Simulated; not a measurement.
# InSe (P6_3/mmc): converging the G0W0 gap, part 2 of 2

Wanted: a G0W0 gap for InSe (P6_3/mmc) that is converged in bands and cutoff, or an estimate of the limit.

G0W0 on PBE, plane waves, PAW. Known limits of the many-body steps: not at the basis limit; no spin-orbit coupling; coarse k mesh.

So far. Step 4 (904 empty bands, screening to 140 eV): Against the run with 6×6×2 mesh, 420 empty bands, screening to 84 eV, the gap moves by +0.19 eV.

The database entry behind the starting cell differs from later determinations by our own check (c about 1.7 % long), so it need not match the best structure at ambient conditions.

## 5. Changing the frequency model: 6×6×2 mesh, 420 empty bands, screening to 84 eV, plasmon pole

A plasmon pole stands in for the full frequency dependence of the screening; this run shows what that costs in accuracy. Bands and cutoff differ from the step before, so it is read against an earlier run that matches them.

Input file input.yaml:

```yaml
crystal:
  lattice:
    - [4.05, 0.0, 0.0]
    - [-2.025, 3.5074028853, 0.0]
    - [0.0, 0.0, 16.93]
  atoms:
    - { symbol: In, position: [0.3333333333, 0.6666666667, 0.167295402] }
    - { symbol: In, position: [0.6666666667, 0.3333333333, 0.667295402] }
    - { symbol: In, position: [0.3333333333, 0.6666666667, 0.332704598] }
    - { symbol: In, position: [0.6666666667, 0.3333333333, 0.832704598] }
    - { symbol: Se, position: [0.3333333333, 0.6666666667, 0.5918148106] }
    - { symbol: Se, position: [0.6666666667, 0.3333333333, 0.0918148106] }
    - { symbol: Se, position: [0.3333333333, 0.6666666667, 0.9081851894] }
    - { symbol: Se, position: [0.6666666667, 0.3333333333, 0.4081851894] }
kpoints:
  mp_grid: { grid: [6, 6, 2] }
hamiltonian:
  xc: pbe
scf:
  occupations: { method: fixed }
gw:
  n_empty_bands: 420
  ecut_chi: 84
  qp_bands: [v2, c2]
  qp_kpoints: band_edges
  screening: { model: godby_needs }
```

Command:

```sh
$ dft run input.yaml --threads 2 --pin off --max-ram 92160MiB --backend cuda --events-out ev --progress --plain --runs-dir out --devices 1 --max-vram 13GiB  # rebuilt from the run's record
```

Numbers of over 12 decimals in the logs are rounded to 6 here.

The program printed:

```text
GPUs: using 1 of 1 available (devices: 1).
[...]
GPU FFT provider: cuFFT
GPU libraries: cuBLAS 13.8.2, cuFFT 12.4.0, cuSOLVER 12.3.4
Crystal: 8 atoms, lattice volume = 240.490 Å³
Basis set: ecut = 420 eV, 4701 PW (Γ)
Bands: 70, of which v1, the nominal top of the filled ones, is band 58 counted from 1 (57 counted from 0)
Symmetry: 24 space group operations
[...]
k-points: 14 of 72
[...]
1    60      8.0818   -11.2883    -2.8031   -14.3591  0.7962     8.3498     8.3494  root
[...]
13    57      5.3862   -15.8061     1.6147   -13.6259  0.7843     4.8186     4.8207  root
    13    58      5.3862   -15.8061     1.6147   -13.6259  0.7843     4.8186     4.8207  root
    13    59      8.7363    -6.7961    -3.3974   -10.1830  0.8061     8.7258     8.7257  root
    13    60      8.7363    -6.7961    -3.3974   -10.1830  0.8061     8.7258     8.7257  root
[key lines of the parts left out:]
SCF converged after 7 iterations
Free energy (F): -44271.810606 eV
Fermi energy:    6.917637 eV
```

The job ended after 54 s (1 × NVIDIA H100 80GB HBM3 (shared by 6 runs) with 2 threads of AMD EPYC 7R13 (Zen 3), shared host; peak memory 2.7 GiB; 88 s of CPU time).

Numbers from this step:

| Item | Value |
| --- | --- |
| bands summed | 478 |
| plasmon-pole fit frequency | 25.79 eV |
| RPA ε∞ on this mesh (eigenvalues) | 8.106, 8.106, 34.19 |
| plane waves in the screening matrix | 379 |
| G0W0 gap on the mesh | 1.066 eV |
| k of the valence top | 0, 0, 0 |
| k of the conduction bottom | 0, 0, 0 |
| starting gap on the mesh | 0.3527 eV |
| least direct G0W0 gap on the computed points | 1.066 eV |

Against the run with 6×6×2 mesh, 420 empty bands, screening to 84 eV, the gap moves by +0.15 eV.

## 6. Changing the files: 6×6×2 mesh, 420 empty bands, screening to 84 eV, hard PAW files

Other atomic data (hard PAW) test the pseudisation: the cutoff goes from 420 to 710 eV and the valence electrons from 116 to 148, which opens shells that were frozen.

Edit input.yaml of step 5 so:

```diff
@@ -18,2 +18,3 @@
   xc: pbe
+  pseudopotentials: { kind: paw, source: dft }
 scf:
@@ -25,2 +26,2 @@
   qp_kpoints: band_edges
-  screening: { model: godby_needs }
+  screening: { model: contour_deformation }
```

The program printed:

```text
GPUs: using 1 of 1 available (devices: 1).
[...]
GPU FFT provider: cuFFT
GPU libraries: cuBLAS 13.8.2, cuFFT 12.4.0, cuSOLVER 12.3.4
Crystal: 8 atoms, lattice volume = 240.490 Å³
Basis set: ecut = 710 eV, 10339 PW (Γ)
Bands: 89, of which v1, the nominal top of the filled ones, is band 74 counted from 1 (73 counted from 0)
Symmetry: 24 space group operations
[...]
k-points: 14 of 72
[...]
12    76     10.2096    -7.3097    -3.4258   -10.8074  0.7278    10.2822    10.2815  root
    13    73      6.5559   -15.8089     1.5036   -13.6295  0.7052     6.0636     5.8801  root ?
    13    74      6.5559   -15.8089     1.5036   -13.6295  0.7052     6.0636     5.8801  root ?
    13    75      9.9057    -6.8015    -3.3527   -10.1896  0.7345     9.9411     9.9410  root
    13    76      9.9057    -6.8015    -3.3527   -10.1896  0.7345     9.9411     9.9410  root
[key lines of the parts left out:]
SCF converged after 10 iterations
Free energy (F): -57749.507403 eV
Fermi energy:    8.086631 eV
```

Run time: 2 min. Hardware: 1 × NVIDIA H100 80GB HBM3 (shared by 6 runs) with 2 threads; peak memory 3 GiB; 2.8 min of CPU time.

This step gave:

* bands summed: 494
* RPA ε∞ on this mesh (eigenvalues): 8.109, 8.109, 33.64
* plane waves in the screening matrix: 379
* G0W0 gap on the mesh: 0.9148 eV
* k of the valence top: 0, 0, 0
* k of the conduction bottom: 0, 0, 0
* starting gap on the mesh: 0.3551 eV
* least direct G0W0 gap on the computed points: 0.9148 eV

Against the run with 6×6×2 mesh, 420 empty bands, screening to 84 eV, the gap moves by +0.002 eV.

## 7. Convergence and cost

Times are wall times on 1 × NVIDIA H100 80GB HBM3 (shared by 6 runs) with 2 threads of AMD EPYC 7R13 (Zen 3), shared host, good to a factor of about two.

```csv
mesh,files,frequency,bands summed,cutoff (eV),start (eV),G0W0 (eV),time,host memory (GiB)
6×6×2,default PAW,contour deformation,206,42,0.353,1.068,25 s,1.5
6×6×2,default PAW,contour deformation,478,84,0.353,0.912,41 s,2.3
6×6×2,default PAW,contour deformation,962,140,0.353,1.106,2.1 min,4.4
6×6×2,default PAW,plasmon pole,478,84,0.353,1.066,54 s,2.7
6×6×2,hard PAW,contour deformation,494,84,0.355,0.915,2 min,3.0
```

How the two edges are built up, in eV (the quasiparticle level is the starting level plus Σx plus Σc less Vxc):

```csv
run,edge,start,Σx,Σc,Vxc,Z,QP
206 bands,valence top,6.92,-16.25,1.54,-14.70,0.72,6.91
206 bands,conduction bottom,7.27,-10.39,-2.54,-13.64,0.74,7.98
478 bands,valence top,6.92,-16.25,1.22,-14.70,0.71,6.59
478 bands,conduction bottom,7.27,-10.39,-3.02,-13.64,0.74,7.50
962 bands,valence top,6.92,-16.25,0.84,-14.70,0.71,6.21
962 bands,conduction bottom,7.27,-10.39,-3.21,-13.64,0.74,7.31
```

## 8. Outcome

```json
{
  "206 bands, 42 eV": "1.068 eV",
  "478 bands, 84 eV": "0.912 eV",
  "962 bands, 140 eV": "1.106 eV",
  "mesh and start": "6×6×2, PBE"
}
```

In words: From 206 to 962 bands the gap moves by +0.04 eV while the time grows 4.9-fold. Σc changes by −0.71 eV at the valence top and −0.67 eV at the conduction bottom, so the levels themselves move more than the gap between them. The gap turns back along the series, so no limit is drawn from it. The plasmon-pole model gives +0.15 eV against contour deformation, 27 % of the correction, and saved no time in this program. Hard PAW files move the gap by +0.002 eV at equal bands and cutoff, +0.002 eV of it in the start. The 6×6×2 mesh is coarse for this cell (its supercell is 24 Å along the shortest edge). The RPA ε∞ on it, from the PBE start, is 8.08 and 34.17; such meshes misread the long-range screening, most where the gap is narrow. The many-body steps are scalar-relativistic: spin-orbit coupling is not in them. The program marks a band-edge row as in doubt, so the gap is less sure than its digits.

[Paths, hosts, dates, memory and timing lines, banners, echoed tables and standing remarks are left out of the program output.]

[Logs are printed without paths, hosts, clocks, repeated set-up lines and the standing remarks that a program may print on its own settings, such as how far it seeks lower states.]

[Runs of the session that timed out or met a known fault of the program may be left out.]

[Cells called generated may have been cut or substituted from an entry of the Crystallography Open Database or the Materials Project.]

[Hosts, paths, dates, database ids (printed as entryN), source tags and the programs' standing remarks are cut or masked in the printed files.]
